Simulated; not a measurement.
# Sensitivity of the G0W0 gap of Ta2O5 (Pmmn)

A base run on Ta2O5 (Pmmn), then changed inputs.

Method: G0W0 on LDA, plane waves, PAW; PAW set soft_1.

## 1. Starting point

The structure is orthorhombic, space group Pmmn (No. 59). Conventional cell: a = 3.841 Å, b = 13.037 Å, c = 3.874 Å, α = 90.00°, β = 90.00°, γ = 90.00°. Nearest to Ta lie 6 O at 1.88 to 2.21 Å. O has 3 Ta at 1.99 to 2.21 Å nearest. O has 2 Ta at 1.88 to 2.00 Å nearest. O has 2 Ta at 1.90 Å nearest. Farther neighbours and most contacts between anions are not listed.

The cell and positions are those that the Materials Project relaxed with its own functionals (PBE, PBE+U or r2SCAN), kept fixed. Spin-orbit coupling is left out unless a step names it.

## 2. The base run: 4×2×4 mesh, 440 empty bands, screening to 100 eV, PAW set soft_1 files

Now the one-shot GW correction: screening in the RPA, then the self-energy of the levels asked for. This step takes PAW set soft_1 files.

input.yaml

```yaml
crystal:
  lattice:
    - [3.84085413, 0.0, 0.0]
    - [0.0, 13.0373230544, 0.0]
    - [0.0, 0.0, 3.8741645114]
  atoms:
    - { symbol: Ta, position: [0.0, 0.14579693, 0.02271197] }
    - { symbol: Ta, position: [0.5, 0.35420307, 0.97728803] }
    - { symbol: Ta, position: [0.5, 0.64579693, 0.97728803] }
    - { symbol: Ta, position: [0.0, 0.85420307, 0.02271197] }
    - { symbol: O, position: [0.5, 0.18522554, 0.00205837] }
    - { symbol: O, position: [0.0, 0.31477446, 0.99794163] }
    - { symbol: O, position: [0.0, 0.68522554, 0.99794163] }
    - { symbol: O, position: [0.5, 0.81477446, 0.00205837] }
    - { symbol: O, position: [0.0, 0.85107074, 0.50764741] }
    - { symbol: O, position: [0.5, 0.64892926, 0.49235259] }
    - { symbol: O, position: [0.5, 0.35107074, 0.49235259] }
    - { symbol: O, position: [0.5, 0.5, 0.99500122] }
    - { symbol: O, position: [0.0, 0.0, 0.00499878] }
    - { symbol: O, position: [0.0, 0.14892926, 0.50764741] }
kpoints:
  mp_grid: { grid: [4, 2, 4] }
hamiltonian:
  xc: lda
  pseudopotentials: { kind: paw, paw: { folder: soft_1 }, xc_functional: pbe }
scf:
  occupations: { method: fixed }
gw:
  n_empty_bands: 440
  ecut_chi: 100
  qp_bands: [v4, c4]
  qp_kpoints: band_edges
  screening: { model: contour_deformation }
```

Started as:

```console
> dft run input.yaml --threads 2 --pin off --max-ram 92160MiB --backend cuda --events-out ev --progress --plain --runs-dir out --devices 1 --max-vram 13GiB
```

Numbers of over 12 decimals in the logs are rounded to 6 here.

Output:

```text
GPUs: using 1 of 1 available (devices: 1).
Engine: dft, x86_64-unknown-linux-gnu
Pseudopotentials: kind: paw
Pseudopotential: Ta, paw, valence charge 13, recommended cutoff 420 eV (normal), soft_1/Ta.paw
Pseudopotential: O, paw, valence charge 6, recommended cutoff 420 eV (normal), soft_1/O.paw
Functional definition: SPW92
  exchange = slater_x
  correlation = pw_c
device memory: the entry about to start is reckoned to put 2.3 GiB on a device that reports 42.2 GiB free (of which the cap on the GPU budget leaves the run 13.0 GiB)
GPU FFT provider: cuFFT
GPU libraries: cuBLAS 13.8.2, cuFFT 12.4.0, cuSOLVER 12.3.4
Crystal: 14 atoms, lattice volume = 193.997 Å³
Basis set: ecut = 420 eV, 3823 PW (Γ)
Bands: 70, of which v1, the nominal top of the filled ones, is band 56 counted from 1 (55 counted from 0)
Symmetry: 8 space group operations
Space group: Pmmn (ITA 59), of the structure as read, at distance tolerance 5.8e-5 Å
k-points: 18 of 32
Non-local potential: Ta, projectors of the file, l = 0: 3, l = 1: 2, l = 2: 2, l = 3: 1
Non-local potential: O, projectors of the file, l = 0: 2, l = 1: 2, l = 2: 1
PAW form: soft (Blöchl's): semilocal exchange-correlation on the pseudo side does not see the compensation charge
PAW frozen core: Ta, regenerated for the run's functional, and the local potential with it (the file was generated under x = pbe(κ = 0.804, μ = 0.219515), c = pbe(β = 0.066725))
PAW frozen core: O, regenerated for the run's functional, and the local potential with it (the file was generated under x = pbe(κ = 0.804, μ = 0.219515), c = pbe(β = 0.066725))
PAW one-centre angular grid: Ta, 590 points (default); XC on 64 Gauss nodes
PAW one-centre angular grid: O, 110 points (default); XC on 64 Gauss nodes
Initial density: superposition of atomic densities (chi_scale 0.1, normalization cell, long waves kept (reshape's long-wave potential 0.02 eV rms))
Initial wavefunctions: pseudopotential atomic-orbital guess
GPU buffer pool allocated for 65610 grid points (all kernels)
GPU transforms: local potential and band sums: pruned to the plane-wave sphere, on 25×90×25
Functional: x = slater, c = lda
SCF iter   1: F=—  HF=-44302.657111 eV  |F-HF|=—  |Δ(HF+E_count)|=         —  Δρ=6.30e-2  dr2=6.81e0  ethr=3.10e-3  ⟨swp⟩=3.9  Hψ=4050  notcnv=0  defer=174
preconditioner: auto → Resta (q_TF=auto, 2.490 Å⁻¹)  ε∞=5.2  [insulator: Δε(μ)=2.668 eV  Ē_g=11.649 eV  n_scr=50 (ndim 8)  ℏωp=23.8 eV  f_vac=0.086  ε∞_Penn≈5.2]
SCF iter   2: F=—  HF=-44301.386032 eV  |F-HF|=—  |Δ(HF+E_count)|=    1.27e0  Δρ=3.36e-2  dr2=1.50e0  ethr=3.10e-3  ⟨swp⟩=2.0  Hψ=2119  notcnv=0  defer=190
SCF iter   3: F=—  HF=-44301.064765 eV  |F-HF|=—  |Δ(HF+E_count)|=   3.21e-1  Δρ=1.49e-2  dr2=5.04e-1  ethr=1.34e-3  ⟨swp⟩=2.0  Hψ=1663  notcnv=0  defer=214
[...]
--- G₀W₀: contour deformation, 6 samples at zero and on the imaginary axis and 2 off it, 32 q-points, 440 empty bands' worth ---
  eigenvalues of the whole cell's RPA ε∞ on this k-mesh (on a slab, of 1 + 4πα/V) = 4.6364, 4.8758, 7.0687; static W/v taken at q = 0 is 0.169942
  band pass: the eigensolver left bands unlocked in 1 slot; of largest residual, k=14: 1 band unlocked, the lowest band 500 (counted from 1), max residual 2.29e-4 eV over all its bands; `*` marks the rows of those k-points, and any row can be off: every row's sums read bands of every k-point
  gw.qp_kpoints: band_edges: 13 of 18 stored k-points solved, in 1 pass; an edge of the gap read off the rows below is read off those points alone
    valence top: of the k-points left out ik 16 came nearest to being solved in a further pass, in band 53 (counted from 1, as in the quasiparticle table): it holds the edge there only if its correction is more favourable than any solved in that band by at least 0.551 eV; those differ by 0.139 eV
    conduction bottom: of the k-points left out ik 7 came nearest to being solved in a further pass, in band 57 (counted from 1, as in the quasiparticle table): it holds the edge there only if its correction is more favourable than any solved in that band by at least 0.870 eV; those differ by 0.117 eV
    ik  band        ε_KS         Σx   Σc(E_QP)       V_xc       Z   E_QP_lin       E_QP  E_QP is
     0    53      5.7607   -24.9214     4.4800   -20.1598  0.7247     5.4775     5.4791  root
     0    54      5.8359   -27.1450     4.7098   -22.1617  0.7413     5.5610     5.5623  root
     0    55      5.9144   -25.3083     4.4385   -20.6197  0.7288     5.6631     5.6643  root
     0    56      5.9810   -27.7621     4.7715   -22.7263  0.7456     5.7155     5.7166  root
     0    57      8.8096   -13.0774    -4.4834   -18.7842  0.7959    10.0536    10.0330  root
     0    58      8.8366   -13.1978    -4.3987   -18.8154  0.7953    10.0757    10.0555  root
     0    59      9.2338   -13.3730    -4.6864   -19.3263  0.7910    10.5251    10.5007  root
     0    60      9.2645   -13.4236    -4.6355   -19.3252  0.7906    10.5545    10.5305  root
[...]
14    53      6.5026   -26.2240     4.7957   -21.2148  0.7314     6.2884     6.2891  root *
    14    54      6.5026   -26.2240     4.7957   -21.2148  0.7314     6.2884     6.2891  root *
    14    55      6.5858   -26.2952     4.7939   -21.2925  0.7317     6.3762     6.3770  root *
    14    56      6.5858   -26.2952     4.7939   -21.2925  0.7317     6.3762     6.3770  root *
    14    57      9.8668   -13.9760    -4.7812   -20.0942  0.7797    11.2350    11.2038  root *
    14    58      9.8668   -13.9760    -4.7812   -20.0942  0.7797    11.2350    11.2038  root *
    14    59     11.4608   -14.8426    -5.2892   -21.5665  0.7526    12.9424    12.8955  root *
    14    60     11.4608   -14.8426    -5.2892   -21.5665  0.7526    12.9424    12.8955  root *
[...]
17    57      9.7562   -13.6200    -4.8571   -19.8157  0.7831    11.1253    11.0947  root
    17    58      9.7562   -13.6200    -4.8571   -19.8157  0.7831    11.1253    11.0947  root
    17    59     11.5351   -15.0101    -5.3026   -21.7465  0.7493    13.0168    12.9689  root
    17    60     11.5351   -15.0101    -5.3026   -21.7465  0.7493    13.0168    12.9689  root
[key lines of the parts left out:]
SCF converged after 10 iterations
Free energy (F): -44300.938448 eV
Fermi energy:    6.595912 eV
```

Wall time 42 s (1 × NVIDIA H100 80GB HBM3 (shared by 6 runs) with 2 threads of AMD EPYC 7R13 (Zen 3), shared host); peak memory 2.3 GiB; 65 s of CPU time.

In the SCF lines HF is the Harris–Foulkes energy and dr2 the Hartree energy of the density residual, in eV; the loop may stop once dr2 is under the threshold and the program's other checks hold. Hψ counts applications of the Hamiltonian.

Numbers from this step:

* bands summed: 496
* RPA ε∞ on this mesh (eigenvalues): 4.636, 4.876, 7.069
* plane waves in the screening matrix: 433
* q-points in the mesh: 32
* G0W0 gap on the mesh: 3.643 eV
* k of the valence top: -0.5, -0.5, -0.5
* k of the conduction bottom: 0, 0, 0
* starting gap on the mesh: 2.214 eV
* Z at the valence top: 0.7317
* Z at the conduction bottom: 0.7959
* least direct G0W0 gap on the computed points: 4.316 eV

The gap on the mesh goes from 2.21 eV to 3.64 eV, a correction of +1.43 eV. Between the two edge states, bare exchange in place of the xc potential would open the gap by 10.71 eV, and correlation takes back 9.28 eV.

## 3. Variant: potentials

Other atomic data (norm-conserving) test the pseudisation: the cutoff goes from 420 to 1142.88 eV, with the same valence electrons.

This step: G0W0 on LDA, plane waves, norm-conserving pseudopotentials.

Changes to input.yaml since step 2:

```diff
@@ -24,3 +24,3 @@
   xc: lda
-  pseudopotentials: { kind: paw, paw: { folder: soft_1 }, xc_functional: pbe }
+  pseudopotentials: { kind: nc }
 scf:
```

Output:

```text
GPUs: using 1 of 1 available (devices: 1).
[...]
GPU FFT provider: cuFFT
GPU libraries: cuBLAS 13.8.2, cuFFT 12.4.0, cuSOLVER 12.3.4
Crystal: 14 atoms, lattice volume = 193.997 Å³
Basis set: ecut = 1142.878222 eV, 17027 PW (Γ)
Bands: 70, of which v1, the nominal top of the filled ones, is band 56 counted from 1 (55 counted from 0)
Symmetry: 8 space group operations
[...]
k-points: 18 of 32
[...]
GPU buffer pool allocated for 291600 grid points (all kernels)
[...]
SCF iter   1: F=—  HF=-11606.657914 eV  |F-HF|=—  |Δ(HF+E_count)|=         —  Δρ=7.14e-2  dr2=8.85e0  ethr=3.10e-3  ⟨swp⟩=5.4  Hψ=4887  notcnv=0  defer=205
[...]
SCF iter  11: F=-11603.864089 eV  HF=-11603.864089 eV  |F-HF|=1.15e-9  |Δ(HF+E_count)|=   9.18e-8  Δρ=1.95e-6  dr2=8.62e-9  ethr=8.93e-11  ⟨swp⟩=12.0  Hψ=4531  notcnv=0
SCF 1 converged in 11 iterations: F = -11603.864089 eV  dr2 = 8.62e-9
[...]
0    53      5.7476   -24.9330     4.4924   -20.1489  0.7243     5.4542     5.4559  root
     0    54      5.7976   -26.6414     4.7058   -21.6558  0.7365     5.5164     5.5178  root
     0    55      5.8974   -25.3053     4.4529   -20.5921  0.7283     5.6358     5.6370  root
     0    56      5.9356   -27.6874     4.7851   -22.6374  0.7451     5.6696     5.6707  root
     0    57      8.7991   -13.0145    -4.5575   -18.7754  0.7954    10.0224    10.0025  root
     0    58      8.8249   -13.1318    -4.4724   -18.8037  0.7948    10.0439    10.0243  root
     0    59      9.2238   -13.3089    -4.7637   -19.3187  0.7904    10.4933    10.4698  root
     0    60      9.2538   -13.3583    -4.7121   -19.3158  0.7901    10.5224    10.4993  root
[...]
17    57      9.7452   -13.5462    -4.9315   -19.7981  0.7826    11.0953    11.0656  root
    17    58      9.7452   -13.5462    -4.9315   -19.7981  0.7826    11.0953    11.0656  root
    17    59     11.5211   -14.9417    -5.3671   -21.7246  0.7489    12.9836    12.9370  root
    17    60     11.5211   -14.9417    -5.3671   -21.7246  0.7489    12.9836    12.9370  root
[key lines of the parts left out:]
SCF converged after 11 iterations
Free energy (F): -11603.864089 eV
Fermi energy:    6.578206 eV
```

Wall time 73 s (1 × NVIDIA H100 80GB HBM3 (shared by 6 runs) with 2 threads); peak memory 4.3 GiB.

The G0W0 gap on the mesh is 3.645 eV.

Against the base:

```csv
setting,base,variant
files,PAW set soft_1,norm-conserving
```

```csv
quantity,variant,base
starting gap on the mesh,2.221,2.214
G0W0 gap on the mesh,3.645,3.643
least direct G0W0 gap on the computed points,4.332,4.316
Z at the valence top,0.731,0.732
Z at the conduction bottom,0.795,0.796
```

## 4. Variant: potentials

This step: G0W0 on LDA, plane waves, PAW.

Changes to input.yaml since step 3:

```diff
@@ -24,3 +24,3 @@
   xc: lda
-  pseudopotentials: { kind: nc }
+  pseudopotentials: { kind: paw, source: dft }
 scf:
```

Output:

```text
GPUs: using 1 of 1 available (devices: 1).
[...]
GPU FFT provider: cuFFT
GPU libraries: cuBLAS 13.8.2, cuFFT 12.4.0, cuSOLVER 12.3.4
Crystal: 14 atoms, lattice volume = 193.997 Å³
Basis set: ecut = 930 eV, 12573 PW (Γ)
Bands: 101, of which v1, the nominal top of the filled ones, is band 84 counted from 1 (83 counted from 0)
Symmetry: 8 space group operations
[...]
k-points: 18 of 32
[...]
GPU buffer pool allocated for 303750 grid points (all kernels)
[...]
SCF iter   1: F=—  HF=-71694.290640 eV  |F-HF|=—  |Δ(HF+E_count)|=         —  Δρ=7.72e-2  dr2=9.24e0  ethr=3.10e-3  ⟨swp⟩=4.1  Hψ=6123  notcnv=0  defer=249
[...]
SCF iter  12: F=-71690.599235 eV  HF=-71690.599235 eV  |F-HF|=1.19e-9  |Δ(HF+E_count)|=   2.98e-7  Δρ=4.56e-6  dr2=4.62e-8  ethr=5.95e-11  ⟨swp⟩=11.4  Hψ=7080  notcnv=0
SCF 1 converged in 12 iterations: F = -71690.599235 eV  dr2 = 4.62e-8
[...]
0    81      7.3582   -25.0546     4.4816   -20.2824  0.7252     7.0660     7.0677  root
     0    82      7.4471   -27.5375     4.7279   -22.5297  0.7430     7.1659     7.1672  root
     0    83      7.5126   -25.4566     4.4418   -20.7553  0.7293     7.2518     7.2530  root
     0    84      7.5970   -28.0798     4.7894   -23.0170  0.7462     7.3223     7.3235  root
     0    85     10.3941   -13.0680    -4.5154   -18.7723  0.7948    11.6022    11.5829  root
     0    86     10.4209   -13.1922    -4.4293   -18.8063  0.7942    11.6245    11.6056  root
     0    87     10.8203   -13.3568    -4.7216   -19.3114  0.7899    12.0761    12.0533  root
     0    88     10.8508   -13.4105    -4.6699   -19.3127  0.7896    12.1055    12.0831  root
[...]
17    85     11.3464   -13.6124    -4.8897   -19.8079  0.7822    12.6810    12.6522  root
    17    86     11.3464   -13.6124    -4.8897   -19.8079  0.7822    12.6810    12.6522  root
    17    87     13.1311   -14.9873    -5.3383   -21.7322  0.7487    14.5834    14.5378  root
    17    88     13.1311   -14.9873    -5.3383   -21.7322  0.7487    14.5834    14.5378  root
[key lines of the parts left out:]
SCF converged after 12 iterations
Free energy (F): -71690.599235 eV
Fermi energy:    8.181154 eV
```

The job ended after 1.9 min (1 × NVIDIA H100 80GB HBM3 (shared by 6 runs) with 2 threads; peak memory 3.9 GiB).

The G0W0 gap on the mesh is 3.614 eV.

Against the base:

```csv
setting,base,variant
files,PAW set soft_1,hard PAW
```

```csv
quantity,variant,base
starting gap on the mesh,2.213,2.214
G0W0 gap on the mesh,3.614,3.643
least direct G0W0 gap on the computed points,4.259,4.316
Z at the valence top,0.732,0.732
Z at the conduction bottom,0.795,0.796
```

## 5. Variant: frequency model

A plasmon pole stands in for the full frequency dependence of the screening; this run shows what that costs in accuracy.

This step: G0W0 on LDA, plane waves, PAW; PAW set soft_1.

Changes to input.yaml since step 4:

```diff
@@ -24,3 +24,3 @@
   xc: lda
-  pseudopotentials: { kind: paw, source: dft }
+  pseudopotentials: { kind: paw, paw: { folder: soft_1 }, xc_functional: pbe }
 scf:
@@ -32,2 +32,2 @@
   qp_kpoints: band_edges
-  screening: { model: contour_deformation }
+  screening: { model: godby_needs }
```

Output:

```text
GPUs: using 1 of 1 available (devices: 1).
[...]
GPU FFT provider: cuFFT
GPU libraries: cuBLAS 13.8.2, cuFFT 12.4.0, cuSOLVER 12.3.4
Crystal: 14 atoms, lattice volume = 193.997 Å³
Basis set: ecut = 420 eV, 3823 PW (Γ)
Bands: 70, of which v1, the nominal top of the filled ones, is band 56 counted from 1 (55 counted from 0)
Symmetry: 8 space group operations
[...]
k-points: 18 of 32
[...]
GPU buffer pool allocated for 65610 grid points (all kernels)
[...]
SCF iter   1: F=—  HF=-44302.657111 eV  |F-HF|=—  |Δ(HF+E_count)|=         —  Δρ=6.30e-2  dr2=6.81e0  ethr=3.10e-3  ⟨swp⟩=3.9  Hψ=4050  notcnv=0  defer=174
[...]
SCF iter  10: F=-44300.938448 eV  HF=-44300.938448 eV  |F-HF|=1.70e-8  |Δ(HF+E_count)|=   8.84e-7  Δρ=4.60e-6  dr2=5.71e-8  ethr=8.93e-11  ⟨swp⟩=10.1  Hψ=4890  notcnv=0
SCF 1 converged in 10 iterations: F = -44300.938448 eV  dr2 = 5.71e-8
[...]
14    53      6.5026   -26.2240     4.8456   -21.2148  0.7704     6.3388     6.3391  root *
    14    54      6.5026   -26.2240     4.8456   -21.2148  0.7704     6.3388     6.3391  root *
    14    55      6.5858   -26.2952     4.8469   -21.2925  0.7703     6.4298     6.4300  root *
    14    56      6.5858   -26.2952     4.8469   -21.2925  0.7703     6.4298     6.4300  root *
    14    57      9.8668   -13.9760    -4.6825   -20.0942  0.8184    11.3127    11.3026  root *
    14    58      9.8668   -13.9760    -4.6825   -20.0942  0.8184    11.3127    11.3026  root *
    14    59     11.4608   -14.8426    -5.0947   -21.5665  0.8231    13.1388    13.0900  root *
    14    60     11.4608   -14.8426    -5.0947   -21.5665  0.8231    13.1388    13.0900  root *
[...]
17    57      9.7562   -13.6200    -4.7674   -19.8157  0.8208    11.1946    11.1845  root
    17    58      9.7562   -13.6200    -4.7674   -19.8157  0.8208    11.1946    11.1845  root
    17    59     11.5351   -15.0101    -5.0988   -21.7465  0.8156    13.2096    13.1728  root
    17    60     11.5351   -15.0101    -5.0988   -21.7465  0.8156    13.2096    13.1728  root
[key lines of the parts left out:]
SCF converged after 10 iterations
Free energy (F): -44300.938448 eV
Fermi energy:    6.595912 eV
```

It took 73 s on 1 × NVIDIA H100 80GB HBM3 (shared by 6 runs) with 2 threads; peak memory 2.6 GiB.

The G0W0 gap on the mesh is 3.635 eV.

Against the base:

```csv
setting,base,variant
frequency model,contour deformation,plasmon pole
```

```csv
quantity,variant,base
starting gap on the mesh,2.214,2.214
G0W0 gap on the mesh,3.635,3.643
least direct G0W0 gap on the computed points,4.304,4.316
Z at the valence top,0.770,0.732
Z at the conduction bottom,0.827,0.796
```

## 6. What came out

```yaml
base: 3.64 eV, 42 s
potentials: 3.64 eV, 73 s
potentials: 3.61 eV, 1.9 min
frequency_model: 3.64 eV, 73 s
```

What this shows: Potentials: the gap moves by +0.002 eV (the plane-wave cutoff goes from 420 to 1142.88 eV). Potentials: the gap moves by −0.03 eV and the time by a factor of 2.7 (the plane-wave cutoff goes from 420 to 930 eV). Frequency model: the gap moves by −0.01 eV. All runs here use a coarse mesh and modest cutoffs; they test settings and are not final values. The 4×2×4 mesh is coarse for this cell (its supercell is 15 Å along the shortest edge). The RPA ε∞ on it, from the LDA start, is 4.64, 4.88 and 7.07; such meshes misread the long-range screening, most where the gap is narrow. The many-body steps are scalar-relativistic: spin-orbit coupling is not in them.

[Paths, hosts, dates, memory and timing lines, banners, echoed tables and standing remarks are left out of the program output.]

[Logs are printed without paths, hosts, clocks, repeated set-up lines and the standing remarks that a program may print on its own settings, such as how far it seeks lower states.]

[Runs of the session that timed out or met a known fault of the program may be left out.]

[Cells called generated may have been cut or substituted from an entry of the Crystallography Open Database or the Materials Project.]

[Hosts, paths, dates, database ids (printed as entryN), source tags and the programs' standing remarks are cut or masked in the printed files.]
